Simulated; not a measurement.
**Charge state −1 of Nb_Be in BeH2 (Ibam)**

How does the lattice of BeH2 (Ibam) respond to Nb_Be at charge −1, and which states lie at the filling edge? The model is a cell of 72 host atoms with 1 Be taken out and 1 Nb put in.

Main program and level: unnamed code; plane-wave PAW DFT, PBEsol; relaxation and single points of a defect supercell at fixed charge in a uniform background.

### 1. The starting structure

The cell holds 72 atoms: 23 Be, 1 Nb and 48 H. Cell: a = 11.555 Å, b = 8.530 Å, c = 9.625 Å, α = 78.8°, β = 46.4°, γ = 54.8°. It derives from BeH2 (space group Ibam). Nearest the centre at fractional (0.125, 0.625, 0.875): Nb5 at 0.00 Å, H28 at 1.44 Å, H33 at 1.44 Å, H65 at 1.44 Å, H37 at 1.44 Å, Be13 at 2.44 Å, Be10 at 2.44 Å, Be20 at 2.44 Å. The cell carries charge −1.

Known beforehand: the electronic dielectric constant, (3.63, 3.74, 3.59), and the static one, (4.37, 5.16, 5.26), from a response run on this crystal (DFPT, PBEsol) at that run's own cell.

The cell's shortest repeat is 8.0 Å.

The run is spin-polarised, with the moment locked to 4 μB.

### 2. Geometry, PBEsol

Each atom starts 0.05 Å or so off its site in a random direction: a symmetric start keeps its symmetry, and would miss off-centre moves and Jahn–Teller distortions. Forces are taken at one point at (¼, ¼, ¼). The cell holds 1 electron more than the neutral one, with a uniform background that keeps it neutral on the whole. The moment is locked at 4 μB to get this spin state; other moments, where tried, are runs of their own.

qm1_M4.relax/input.yaml reads:

```yaml
crystal:
  lattice:
    - [0.0, 8.75735955, 7.53777216]
    - [3.99332615, 0.0, 7.53777216]
    - [3.99332615, 8.75735955, 0.0]
  atoms:
    - { symbol: Be, position: [0.125, 0.625, 0.375] }
    - { symbol: Be, position: [0.375, 0.875, 0.625] }
    - { symbol: Be, position: [0.625, 0.125, 0.875] }
    - { symbol: Be, position: [0.875, 0.375, 0.125] }
    - { symbol: Nb, position: [0.125, 0.625, 0.875], spin: 4.0 }
    - { symbol: Be, position: [0.375, 0.875, 0.125] }
    - { symbol: Be, position: [0.625, 0.125, 0.375] }
    - { symbol: Be, position: [0.875, 0.375, 0.625] }
    - { symbol: Be, position: [0.02468412, 0.47531588, 0.64340939] }
    - { symbol: Be, position: [0.27468412, 0.72531588, 0.89340939] }
    - { symbol: Be, position: [0.52468412, 0.97531588, 0.14340939] }
    - { symbol: Be, position: [0.77468412, 0.22531588, 0.39340939] }
    - { symbol: Be, position: [0.14340939, 0.35659061, 0.02468412] }
    - { symbol: Be, position: [0.39340939, 0.60659061, 0.27468412] }
    - { symbol: Be, position: [0.64340939, 0.85659061, 0.52468412] }
    - { symbol: Be, position: [0.89340939, 0.10659061, 0.77468412] }
    - { symbol: Be, position: [0.10659061, 0.89340939, 0.22531588] }
    - { symbol: Be, position: [0.35659061, 0.14340939, 0.47531588] }
    - { symbol: Be, position: [0.60659061, 0.39340939, 0.72531588] }
    - { symbol: Be, position: [0.85659061, 0.64340939, 0.97531588] }
    - { symbol: Be, position: [0.22531588, 0.77468412, 0.60659061] }
    - { symbol: Be, position: [0.47531588, 0.02468412, 0.85659061] }
    - { symbol: Be, position: [0.72531588, 0.27468412, 0.10659061] }
    - { symbol: Be, position: [0.97531588, 0.52468412, 0.35659061] }
    - { symbol: H, position: [0.16190418, 0.99209117, 0.24854513] }
    - { symbol: H, position: [0.41190418, 0.24209117, 0.49854513] }
    - { symbol: H, position: [0.66190418, 0.49209117, 0.74854513] }
    - { symbol: H, position: [0.91190418, 0.74209117, 0.99854513] }
    - { symbol: H, position: [0.00790883, 0.83809582, 0.40254049] }
    - { symbol: H, position: [0.25790883, 0.08809582, 0.65254049] }
    - { symbol: H, position: [0.50790883, 0.33809582, 0.90254049] }
    - { symbol: H, position: [0.75790883, 0.58809582, 0.15254049] }
    - { symbol: H, position: [0.24854513, 0.59745951, 0.66190418] }
    - { symbol: H, position: [0.49854513, 0.84745951, 0.91190418] }
    - { symbol: H, position: [0.74854513, 0.09745951, 0.16190418] }
    - { symbol: H, position: [0.99854513, 0.34745951, 0.41190418] }
    - { symbol: H, position: [0.09745951, 0.74854513, 0.99209117] }
    - { symbol: H, position: [0.34745951, 0.99854513, 0.24209117] }
    - { symbol: H, position: [0.59745951, 0.24854513, 0.49209117] }
    - { symbol: H, position: [0.84745951, 0.49854513, 0.74209117] }
    - { symbol: H, position: [0.21958051, 0.78041949, 0.46069034] }
    - { symbol: H, position: [0.46958051, 0.03041949, 0.71069034] }
    - { symbol: H, position: [0.71958051, 0.28041949, 0.96069034] }
    - { symbol: H, position: [0.96958051, 0.53041949, 0.21069034] }
    - { symbol: H, position: [0.21069034, 0.28930966, 0.46958051] }
    - { symbol: H, position: [0.46069034, 0.53930966, 0.71958051] }
    - { symbol: H, position: [0.71069034, 0.78930966, 0.96958051] }
    - { symbol: H, position: [0.96069034, 0.03930966, 0.21958051] }
    - { symbol: H, position: [0.03041949, 0.46958051, 0.78930966] }
    - { symbol: H, position: [0.28041949, 0.71958051, 0.03930966] }
    - { symbol: H, position: [0.53041949, 0.96958051, 0.28930966] }
    - { symbol: H, position: [0.78041949, 0.21958051, 0.53930966] }
    - { symbol: H, position: [0.03930966, 0.96069034, 0.78041949] }
    - { symbol: H, position: [0.28930966, 0.21069034, 0.03041949] }
    - { symbol: H, position: [0.53930966, 0.46069034, 0.28041949] }
    - { symbol: H, position: [0.78930966, 0.71069034, 0.53041949] }
    - { symbol: H, position: [0.15254049, 0.50145487, 0.25790883] }
    - { symbol: H, position: [0.40254049, 0.75145487, 0.50790883] }
    - { symbol: H, position: [0.65254049, 0.00145487, 0.75790883] }
    - { symbol: H, position: [0.90254049, 0.25145487, 0.00790883] }
    - { symbol: H, position: [0.00145487, 0.65254049, 0.58809582] }
    - { symbol: H, position: [0.25145487, 0.90254049, 0.83809582] }
    - { symbol: H, position: [0.50145487, 0.15254049, 0.08809582] }
    - { symbol: H, position: [0.75145487, 0.40254049, 0.33809582] }
    - { symbol: H, position: [0.24209117, 0.41190418, 0.84745951] }
    - { symbol: H, position: [0.49209117, 0.66190418, 0.09745951] }
    - { symbol: H, position: [0.74209117, 0.91190418, 0.34745951] }
    - { symbol: H, position: [0.99209117, 0.16190418, 0.59745951] }
    - { symbol: H, position: [0.08809582, 0.25790883, 0.00145487] }
    - { symbol: H, position: [0.33809582, 0.50790883, 0.25145487] }
    - { symbol: H, position: [0.58809582, 0.75790883, 0.50145487] }
    - { symbol: H, position: [0.83809582, 0.00790883, 0.75145487] }
  host:
    repeats: [1, 1, 1]
    atoms:
      - { symbol: Be, position: [0.125, 0.625, 0.375] }
      - { symbol: Be, position: [0.375, 0.875, 0.625] }
      # ... 70 more atoms of the perfect host
total_charge: -1
basis:
  ecutwfc: 420
  xc_grid: 2
hamiltonian:
  xc: pbesol
kpoints:
  mp_grid: { grid: [1, 1, 1], shift: [0.25, 0.25, 0.25] }
magnetization:
  spin_polarized: true
  initial_magnetization: 4
  spin_locking: { lock_magnetization: hard }
scf:
  occupations: { method: fixed }
  max_iter: 100
output:
  forces: true
  charged_corrections:
    epsilon: [3.63, 3.74, 3.59]
    static_epsilon: [4.37, 5.16, 5.26]
    defect_position: [0.125, 0.625, 0.875]
relax:
  f_tol: 0.02
  max_steps: 80
  random_displacement: { amplitude: 0.05, seed: 7742 }
checkpoint:
  write: "../qm1_M4.relax.run"
  compress: false
  write_wavefunctions: true
  write_every: 100000
```

Launch:

```bash
> dft run input.yaml --threads 4 --pin off --max-ram 7536MiB --backend cpu --events-out ev --progress --plain --runs-dir out
```

Numbers of over 12 decimals in the logs are rounded to 6 here.

What it wrote:

```text
[... repeated set-up lines and file paths are left out, and long positions are rounded to six places ...]
Engine: dft, aarch64-unknown-linux-gnu
Pseudopotentials: kind: paw
Pseudopotential: Be, paw, valence charge 2, recommended cutoff 420 eV (normal), Be.paw
Pseudopotential: Nb, paw, valence charge 13, recommended cutoff 420 eV (normal), Nb.paw
Pseudopotential: H, paw, valence charge 1, recommended cutoff 420 eV (normal), H.paw
Functional definition: PBEsol
  exchange = pbesol_x
  correlation = pbesol_c
Crystal: 72 atoms, lattice volume = 527.207 Å³
Basis set: ecut = 420 eV, 10305 PW (Γ), exchange–correlation on 160×120×144 points (8 copies of the dense FFT grid, shifted against one another)
Bands: 128, of which v1, the nominal top of the filled ones, is band 54 counted from 1 (53 counted from 0)
Symmetry: 1 space group operations
k-points: 1
Non-local potential: Be, projectors of the file, l = 0: 2, l = 1: 2, l = 2: 1
Non-local potential: Nb, projectors of the file, l = 0: 3, l = 1: 2, l = 2: 2, l = 3: 1
Non-local potential: H, projectors of the file, l = 0: 2, l = 1: 1
PAW form: soft (Blöchl's): semilocal exchange-correlation on the pseudo side does not see the compensation charge
PAW frozen core: Be, regenerated for the run's functional, and the local potential with it (the file was generated under x = pbe(κ = 0.804, μ = 0.219515), c = pbe(β = 0.066725))
PAW frozen core: Nb, regenerated for the run's functional, and the local potential with it (the file was generated under x = pbe(κ = 0.804, μ = 0.219515), c = pbe(β = 0.066725))
PAW one-centre angular grid: Be, 110 points (default); XC on 64 Gauss nodes
PAW one-centre angular grid: Nb, 590 points (default); XC on 64 Gauss nodes
PAW one-centre angular grid: H, 110 points (default); XC on 64 Gauss nodes
Initial density: superposition of atomic densities (chi_scale 0.1, normalization cell, long waves kept (reshape's long-wave potential 0.03 eV rms))
Starting moments: Σ|m| = 4 μB on 1 of 72 sites
Initial wavefunctions: pseudopotential atomic-orbital guess
Functional: x = pbesol(κ = 0.804, μ = 0.123457), c = pbesol(β = 0.046)
SCF iter   1: F=—  HF=-7325.063078 eV  |F-HF|=—  |Δ(HF+E_count)|=         —  Δρ=5.47e-2 (↑5.47e-2 ↓4.80e-2)  dr2=3.66e1  dr2_m=3.17e0  M=4.000 μB ∫|m|=4.025 μB  β_m=0.30  ethr=3.10e-3  ⟨swp⟩=6.0  Hψ=1042  notcnv=0  defer=132
preconditioner: auto → Resta (q_TF=auto, 2.095 Å⁻¹)  ε∞=2.7  [insulator: Δε(μ)=0.169 eV  Ē_g=12.351 eV  n_scr=78 (ndim 8)  ℏωp=16.2 eV  f_vac=0.000  ε∞_Penn≈2.7]
spin=Collinear: Resta preconditioning applied to the charge; magnetization (m = ρ↑ − ρ↓) channel mixes plain (no charge-response kernel on spin).
SCF iter   2: F=—  HF=-7318.920668 eV  |F-HF|=—  |Δ(HF+E_count)|=    6.14e0  Δρ=3.60e-2 (↑3.60e-2 ↓3.43e-2)  dr2=1.76e1  dr2_m=1.44e0  M=4.000 μB ∫|m|=4.031 μB  β_m=0.62  ethr=3.10e-3  ⟨swp⟩=3.0  Hψ=388  notcnv=0  defer=141
SCF iter   3: F=—  HF=-7313.570792 eV  |F-HF|=—  |Δ(HF+E_count)|=    5.35e0  Δρ=8.58e-3 (↑8.58e-3 ↓2.85e-3)  dr2=1.25e0  dr2_m=8.41e-2  M=4.000 μB ∫|m|=4.065 μB  β_m=0.55  ethr=3.10e-3  ⟨swp⟩=2.5  Hψ=313  notcnv=0  defer=136
SCF iter   4: F=—  HF=-7313.378000 eV  |F-HF|=—  |Δ(HF+E_count)|=   1.93e-1  Δρ=1.97e-3 (↑1.94e-3 ↓1.97e-3)  dr2=4.71e-2  dr2_m=2.52e-3  M=4.000 μB ∫|m|=4.072 μB  β_m=0.77  ethr=1.16e-3  ⟨swp⟩=3.0  Hψ=290  notcnv=0  defer=144
SCF iter   5: F=—  HF=-7313.408075 eV  |F-HF|=—  |Δ(HF+E_count)|=   3.01e-2  Δρ=3.88e-4 (↑3.88e-4 ↓3.52e-4)  dr2=3.56e-3  dr2_m=3.00e-5  M=4.000 μB ∫|m|=4.078 μB  β_m=0.79  ethr=4.36e-5  ⟨swp⟩=2.0  Hψ=291  notcnv=0  defer=144
SCF iter   6: F=—  HF=-7313.409334 eV  |F-HF|=—  |Δ(HF+E_count)|=   1.26e-3  Δρ=1.08e-4 (↑1.08e-4 ↓9.33e-5)  dr2=1.61e-4  dr2_m=1.57e-5  M=4.000 μB ∫|m|=4.079 μB  β_m=0.89  ethr=3.29e-6  ⟨swp⟩=2.0  Hψ=279  notcnv=0  defer=144
SCF iter   7: F=—  HF=-7313.409612 eV  |F-HF|=—  |Δ(HF+E_count)|=   2.77e-4  Δρ=3.98e-5 (↑3.98e-5 ↓1.69e-5)  dr2=2.55e-5  dr2_m=1.66e-6  M=4.000 μB ∫|m|=4.080 μB  β_m=0.85  ethr=1.49e-7  ⟨swp⟩=2.0  Hψ=222  notcnv=0  defer=144
SCF iter   8: F=-7313.409616 eV  HF=-7313.409616 eV  |F-HF|=2.81e-8  |Δ(HF+E_count)|=   4.22e-6  Δρ=8.67e-6 (↑8.67e-6 ↓5.49e-6)  dr2=1.31e-6  dr2_m=7.55e-8  M=4.000 μB ∫|m|=4.080 μB  ethr=9.26e-9  ⟨swp⟩=4.0  Hψ=508  notcnv=0
SCF 1 converged in 8 iterations: F = -7313.409616 eV  dr2 = 1.31e-6
  greatest PAW one-centre occupation: 0.998 electrons in one spin orbital (limit 2), on the Nb atom at site 4 (counted from 0), in its partial waves of l = 0
relax step   1: F+E_penalty+E_count = -7313.40961579 eV  Δ(F+E_penalty+E_count) = +0.000e0 eV  max|allowed force component| = 5.922e0 eV/Å  Δτ_max = 0.0000 Å  (8 SCF iters, dr2 threshold 1.00e-5 eV, accepted)
[... the SCF cycles and remarks between the steps are left out from here to the last step ...]
relax step   2: F+E_penalty+E_count = -7317.76741567 eV  Δ(F+E_penalty+E_count) = -4.358e0 eV  max|allowed force component| = 2.179e0 eV/Å  Δτ_max = 0.1949 Å  (6 SCF iters, dr2 threshold 1.00e-4 eV, accepted)
relax step   3: F+E_penalty+E_count = -7319.21231937 eV  Δ(F+E_penalty+E_count) = -1.445e0 eV  max|allowed force component| = 8.353e-1 eV/Å  Δτ_max = 0.1906 Å  (6 SCF iters, dr2 threshold 1.00e-4 eV, accepted)
relax step   4: F+E_penalty+E_count = -7319.76724386 eV  Δ(F+E_penalty+E_count) = -5.549e-1 eV  max|allowed force component| = 2.879e-1 eV/Å  Δτ_max = 0.2000 Å  (6 SCF iters, dr2 threshold 9.44e-5 eV, accepted)
relax step   5: F+E_penalty+E_count = -7319.87114664 eV  Δ(F+E_penalty+E_count) = -1.039e-1 eV  max|allowed force component| = 1.826e-1 eV/Å  Δτ_max = 0.1275 Å  (6 SCF iters, dr2 threshold 9.85e-6 eV, accepted)
relax step   6: F+E_penalty+E_count = -7319.91414409 eV  Δ(F+E_penalty+E_count) = -4.300e-2 eV  max|allowed force component| = 1.994e-1 eV/Å  Δτ_max = 0.2000 Å  (7 SCF iters, dr2 threshold 3.96e-6 eV, accepted)
relax step   7: F+E_penalty+E_count = -7319.95174020 eV  Δ(F+E_penalty+E_count) = -3.760e-2 eV  max|allowed force component| = 1.866e-1 eV/Å  Δτ_max = 0.0637 Å  (6 SCF iters, dr2 threshold 1.60e-5 eV, accepted)
relax step   8: F+E_penalty+E_count = -7320.00536467 eV  Δ(F+E_penalty+E_count) = -5.362e-2 eV  max|allowed force component| = 2.456e-1 eV/Å  Δτ_max = 0.2000 Å  (6 SCF iters, dr2 threshold 3.05e-5 eV, accepted)
relax step   9: F+E_penalty+E_count = -7320.02781138 eV  Δ(F+E_penalty+E_count) = -2.245e-2 eV  max|allowed force component| = 2.164e-1 eV/Å  Δτ_max = 0.1911 Å  (5 SCF iters, dr2 threshold 5.28e-5 eV, accepted)
relax step  10: F+E_penalty+E_count = -7320.03244018 eV  Δ(F+E_penalty+E_count) = -4.629e-3 eV  max|allowed force component| = 2.474e-1 eV/Å  Δτ_max = 0.2000 Å  (6 SCF iters, dr2 threshold 3.64e-5 eV, accepted)
relax step  11: F+E_penalty+E_count = -7320.05233460 eV  Δ(F+E_penalty+E_count) = -1.989e-2 eV  max|allowed force component| = 8.893e-2 eV/Å  Δτ_max = 0.0880 Å  (5 SCF iters, dr2 threshold 4.75e-5 eV, accepted)
relax step  12: F+E_penalty+E_count = -7320.05438424 eV  Δ(F+E_penalty+E_count) = -2.050e-3 eV  max|allowed force component| = 2.180e-2 eV/Å  Δτ_max = 0.0226 Å  (6 SCF iters, dr2 threshold 1.02e-6 eV, accepted)
relax step  13: F+E_penalty+E_count = -7320.05549848 eV  Δ(F+E_penalty+E_count) = -1.114e-3 eV  max|allowed force component| = 3.353e-2 eV/Å  Δτ_max = 0.0736 Å  (7 SCF iters, accepted)
relax step  14: F+E_penalty+E_count = -7320.05692398 eV  Δ(F+E_penalty+E_count) = -1.426e-3 eV  max|allowed force component| = 1.527e-2 eV/Å  Δτ_max = 0.0129 Å  (7 SCF iters, accepted)
SCF iter   1: F=—  HF=-7320.057720 eV  |F-HF|=—  |Δ(HF+E_count)|=         —  Δρ=6.72e-4 (↑6.72e-4 ↓6.27e-4)  dr2=3.58e-3  dr2_m=7.06e-4  M=4.000 μB ∫|m|=4.122 μB  β_m=0.30  ethr=3.79e-5  ⟨swp⟩=5.0  Hψ=454  notcnv=0  defer=144
SCF iter   2: F=—  HF=-7320.057521 eV  |F-HF|=—  |Δ(HF+E_count)|=   1.99e-4  Δρ=4.81e-4 (↑4.81e-4 ↓4.56e-4)  dr2=1.83e-3  dr2_m=3.76e-4  M=4.000 μB ∫|m|=4.122 μB  β_m=0.65  ethr=3.31e-6  ⟨swp⟩=1.0  Hψ=272  notcnv=0  defer=144
SCF iter   3: F=—  HF=-7320.057351 eV  |F-HF|=—  |Δ(HF+E_count)|=   1.70e-4  Δρ=5.80e-5 (↑5.80e-5 ↓2.55e-5)  dr2=7.58e-5  dr2_m=3.25e-6  M=4.000 μB ∫|m|=4.123 μB  β_m=0.55  ethr=1.69e-6  ⟨swp⟩=2.5  Hψ=229  notcnv=0  defer=138
SCF iter   4: F=—  HF=-7320.057344 eV  |F-HF|=—  |Δ(HF+E_count)|=   6.74e-6  Δρ=1.35e-5 (↑1.35e-5 ↓1.30e-5)  dr2=2.63e-6  dr2_m=2.60e-7  M=4.000 μB ∫|m|=4.123 μB  β_m=0.68  ethr=7.02e-8  ⟨swp⟩=2.0  Hψ=227  notcnv=0  defer=135
SCF iter   5: F=—  HF=-7320.057345 eV  |F-HF|=—  |Δ(HF+E_count)|=   4.96e-7  Δρ=4.11e-6 (↑4.11e-6 ↓3.39e-6)  dr2=1.57e-7  dr2_m=2.47e-8  M=4.000 μB ∫|m|=4.123 μB  β_m=0.81  ethr=2.43e-9  ⟨swp⟩=2.0  Hψ=227  notcnv=0  defer=135
SCF iter   6: F=-7320.057345 eV  HF=-7320.057345 eV  |F-HF|=5.17e-9  |Δ(HF+E_count)|=   1.34e-7  Δρ=8.49e-7 (↑8.46e-7 ↓8.49e-7)  dr2=1.19e-8  dr2_m=9.77e-10  M=4.000 μB ∫|m|=4.123 μB  ethr=9.26e-11  ⟨swp⟩=3.0  Hψ=480  notcnv=0
SCF 15 converged in 6 iterations: F = -7320.057345 eV  dr2 = 1.19e-8
relax step  15: F+E_penalty+E_count = -7320.05734501 eV  Δ(F+E_penalty+E_count) = -4.210e-4 eV  max|allowed force component| = 4.390e-3 eV/Å  Δτ_max = 0.0180 Å  (6 SCF iters, accepted)
NSCF: frozen V_eff on 1 k-points
the band table was solved once a step of the walk had ended and its energy, with any forces and stress, was formed, with the checks that follow a solve (1726 applications of the Hamiltonian). They found nothing against the state; [...]
SCF converged after 6 iterations
Stability checked in part: among states of this total moment the steps that led to this state did not find it unstable. No probe was made; neither looks for a lower state of another moment (fixed_total_moment; see scf.lower_state_search)
Magnetization: 4.0000 μB (56.0000 up, 52.0000 down)
Absolute magnetization: 4.1235 μB (∫|ρ↑−ρ↓|, with the PAW one-centre terms)
Spin contamination: 0.0138 ħ² per cell (⟨S²⟩ above its minimum at these occupations)
Per-site moments (μB) at R_I (Å): [(0.00148847, 0.590408), (0.00192266, 0.583655), (5.383229119644187e-5, 0.591078), [... 69 left out ...]
Free energy (F): -7320.057345 eV
Harris-Foulkes:  -7320.057345 eV  (|F-HF|=5.17e-9)
Internal energy: -7320.057345 eV  (E = F + TS)
E sigma→0 (E₀):  -7320.057345 eV
Fermi energy:    3.737000 (↑ 3.737000, ↓ -0.284753) eV
--- Per-component energies (eV) ---
  E_band       = -534.796402
  E_kinetic    = 1526.767028
  E_local      = -2674.044810  (includes V_loc(G=0)·N_el)
  E_nonlocal   = 305.266655
  E_hartree    = 860.372496
  E_xc         = -1047.543526
  E_vxc        = -1240.396522  (∫ρ·V_xc dr)
  E_paw        = -4360.249704  (= ΣΔE_a)
  E_vpaw       = -173.072306  (= ΣTr[D̂ρ^β])
  E_aug_tail   = -0.061336  (compensation charges beyond the density's cutoff)
  E_ewald      = -1930.972077
  E_core_change = 0.407930  (= ΣΔE_core)
  E_smearing   = -0.000000  (= −TS)
  E_closure    = -0.000000  (closes the sum)
  E_deformation_potential = -9.718911  (in the stress; not in F)
  Σ components = -7320.057345   (vs F -7320.057345, Δ=0.00e0)
--- Forces (eV/Å), atoms counted from 1 ---
  atom   1  Be    -0.00069899    -0.00129161     0.00016965
  atom   2  Be    -0.00062991     0.00225587    -0.00042961
  [... 2 atoms left out ...]
  atom   5  Nb    -0.00044065     0.00176938    -0.00088668
  [... 4 atoms left out ...]
  atom  10  Be    -0.00095857     0.00007822     0.00059158
  [... 2 atoms left out ...]
  atom  13  Be     0.00155525     0.00155452    -0.00149778
  [... 6 atoms left out ...]
  atom  20  Be     0.00273859    -0.00043270     0.00142201
  atom  21  Be     0.00119744     0.00238735    -0.00178592
  [... 6 atoms left out ...]
  atom  28  H     -0.00138519    -0.00053336    -0.00031767
  [... 4 atoms left out ...]
  atom  33  H     -0.00153151    -0.00188231     0.00249141
  [... 3 atoms left out ...]
  atom  37  H      0.00096255    -0.00071854     0.00254332
  [... 6 atoms left out ...]
  atom  44  H     -0.00029533     0.00081229     0.00121004
  [... 20 atoms left out ...]
  atom  65  H      0.00189892    -0.00101640    -0.00293630
  [... 7 atoms left out ...]
  max |Σ_I F_I| component: 1.87e-5 eV/Å
--- Charged-cell corrections in eV (Makov–Payne, q = -1.000 e, ε = [4.370, 5.160, 5.260]) ---
  F (periodic)     = -7320.057345  (uncorrected; the corrections below are reported, never added to it)
  E_corr1          = +0.519439  (monopole, q²α_M/2ε̄L, of the cell on which ε is isotropic)
  F Makov-Payne    = -7319.537906  (F + E_corr1; no measured alignment; for a localised charge, not one spread in a band: unchecked)
  no potential alignment in this run, which stands beside a crystal: run the host's input off dft write-host-input, and read the two finished runs by dft place-levels (neither reads a slab, a wire or a sheet, whose cell leaves a vacuum)
--- Band table (eV) ---
  k-point 0 ↑: bands = ["-51.7497", "-28.1580", "-27.9854", "-27.9748", [... 120 left out ...] "12.9287", "13.0003", "13.1318", "13.2025"]
  k-point 0 ↓: bands = ["-50.5214", "-26.8748", "-26.5148", "-26.5105", [... 120 left out ...] "13.0785", "13.1391", "13.2528", "13.3402"]
--- Relaxed structure (15 steps of the walk, 15 accepted, 0 SCFs on fresh bases) ---
  F+E_penalty+E_count = -7320.05734501 eV   max|allowed force component| = 4.390e-3 eV/Å
  atoms:
    - { symbol: Be, position: [0.127247, 0.625529, 0.374850] }
    - { symbol: Be, position: [0.393409, 0.866580, 0.614157] }
    [... 2 atoms left out ...]
    - { symbol: Nb, position: [0.092946, 0.632792, 0.941695] }
    [... 4 atoms left out ...]
    - { symbol: Be, position: [0.281351, 0.740045, 0.896517] }
    [... 2 atoms left out ...]
    - { symbol: Be, position: [0.174662, 0.304547, -0.003131] }
    [... 6 atoms left out ...]
    - { symbol: Be, position: [0.842595, 0.641615, 0.978498] }
    - { symbol: Be, position: [0.219795, 0.781873, 0.618503] }
    [... 6 atoms left out ...]
    - { symbol: H, position: [0.849920, 0.793509, 1.011444] }
    [... 4 atoms left out ...]
    - { symbol: H, position: [0.212996, 0.617362, 0.675925] }
    [... 3 atoms left out ...]
    - { symbol: H, position: [0.073243, 0.849861, 0.996593] }
    [... 6 atoms left out ...]
    - { symbol: H, position: [1.001283, 0.514194, 0.170351] }
    [... 20 atoms left out ...]
    - { symbol: H, position: [0.297148, 0.344491, 0.820084] }
    [... 7 atoms left out ...]
```

Run time: 80 s. Hardware: 4 threads of Arm Neoverse V1, shared host; peak memory 1.2 GiB.

(Part 1 of 2 ends here.)

[Logs are printed without paths, hosts, clocks, repeated set-up lines and the standing remarks that a program may print on its own settings, such as how far it seeks lower states.]

[Hosts, paths, dates, database ids (printed as entryN), source tags and the programs' standing remarks are cut or masked in the printed files.]

[A defect's name tells the site on which it was built; relaxed atoms can leave that site.]

[For some hosts the program warned that the k-mesh of the response run may be too coarse for force constants and the static dielectric constant; such warnings are not shown here.]
